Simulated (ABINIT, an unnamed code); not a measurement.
Planning a run of ABINIT 10.8.3.22 (patched build) on LiBH4 (F-43m). The input:

```
acell 3*1.0 Angstrom
rprim 
  0.000000000000 2.855319000000 2.855319000000
  2.855319000000 0.000000000000 2.855319000000
  2.855319000000 2.855319000000 -0.000000000000
ntypat 3
znucl 3 5 1
natom 6
typat 1 2 3 3 3 3
xred 
  0.000000000000 0.000000000000 0.000000000000
  0.500000000000 0.500000000000 0.500000000000
  0.376786667500 0.376786667500 0.376786667500
  0.869639997500 0.376786667500 0.376786667500
  0.376786667500 0.376786667500 0.869639997500
  0.376786667500 0.869639997500 0.376786667500
pp_dirpath "pseudos"
pseudos "Li.upf, B.upf, H.upf"
ecut 34
ngkpt 6 6 6
nshiftk 1
shiftk 0 0 0
kptopt 1
chksymbreak 0
istwfk *1
occopt 1
irdwfk 1
optdriver 4
nband 61
gwcalctyp 0
ecutsigx 34
symsigma 1
nkptgw 2
kptgw 
  0.0000000000 0.0000000000 0.0000000000
  0.5000000000 0.0000000000 0.0000000000
bdgw 
  3 9
  4 8
ecuteps 5.2
irdscr 1
ppmodel 1
indata_prefix "in"
outdata_prefix "out"
tmpdata_prefix "tmp"
```

```sh
abinit run.abi > log
```

Q: How long will it take on 1 MPI rank of Arm Neoverse V2, shared host, and how much memory?

It took 23 s; on shared hardware allow 11 s to 46 s. Peak host memory was 0.44 GiB.

[Paths, hosts, dates, memory and timing lines, banners, echoed tables and standing remarks are left out of the program output.]

[Logs are printed without paths, hosts, clocks, repeated set-up lines and the standing remarks that a program may print on its own settings, such as how far it seeks lower states.]

[Runs of the session that timed out or met a known fault of the program may be left out.]

[Hosts, paths, dates, database ids (printed as entryN), source tags and the programs' standing remarks are cut or masked in the printed files.]

[G0W0 gaps are taken among the corrected bands and points alone; a level outside them can change the order at an edge.]

[Where the unnamed code stands beside ABINIT at settings called matched, ABINIT's density can come from a denser mesh and the files from another edition; pairs whose starting gaps differed by over 0.03 eV were left out, so agreement reads better than it is.]
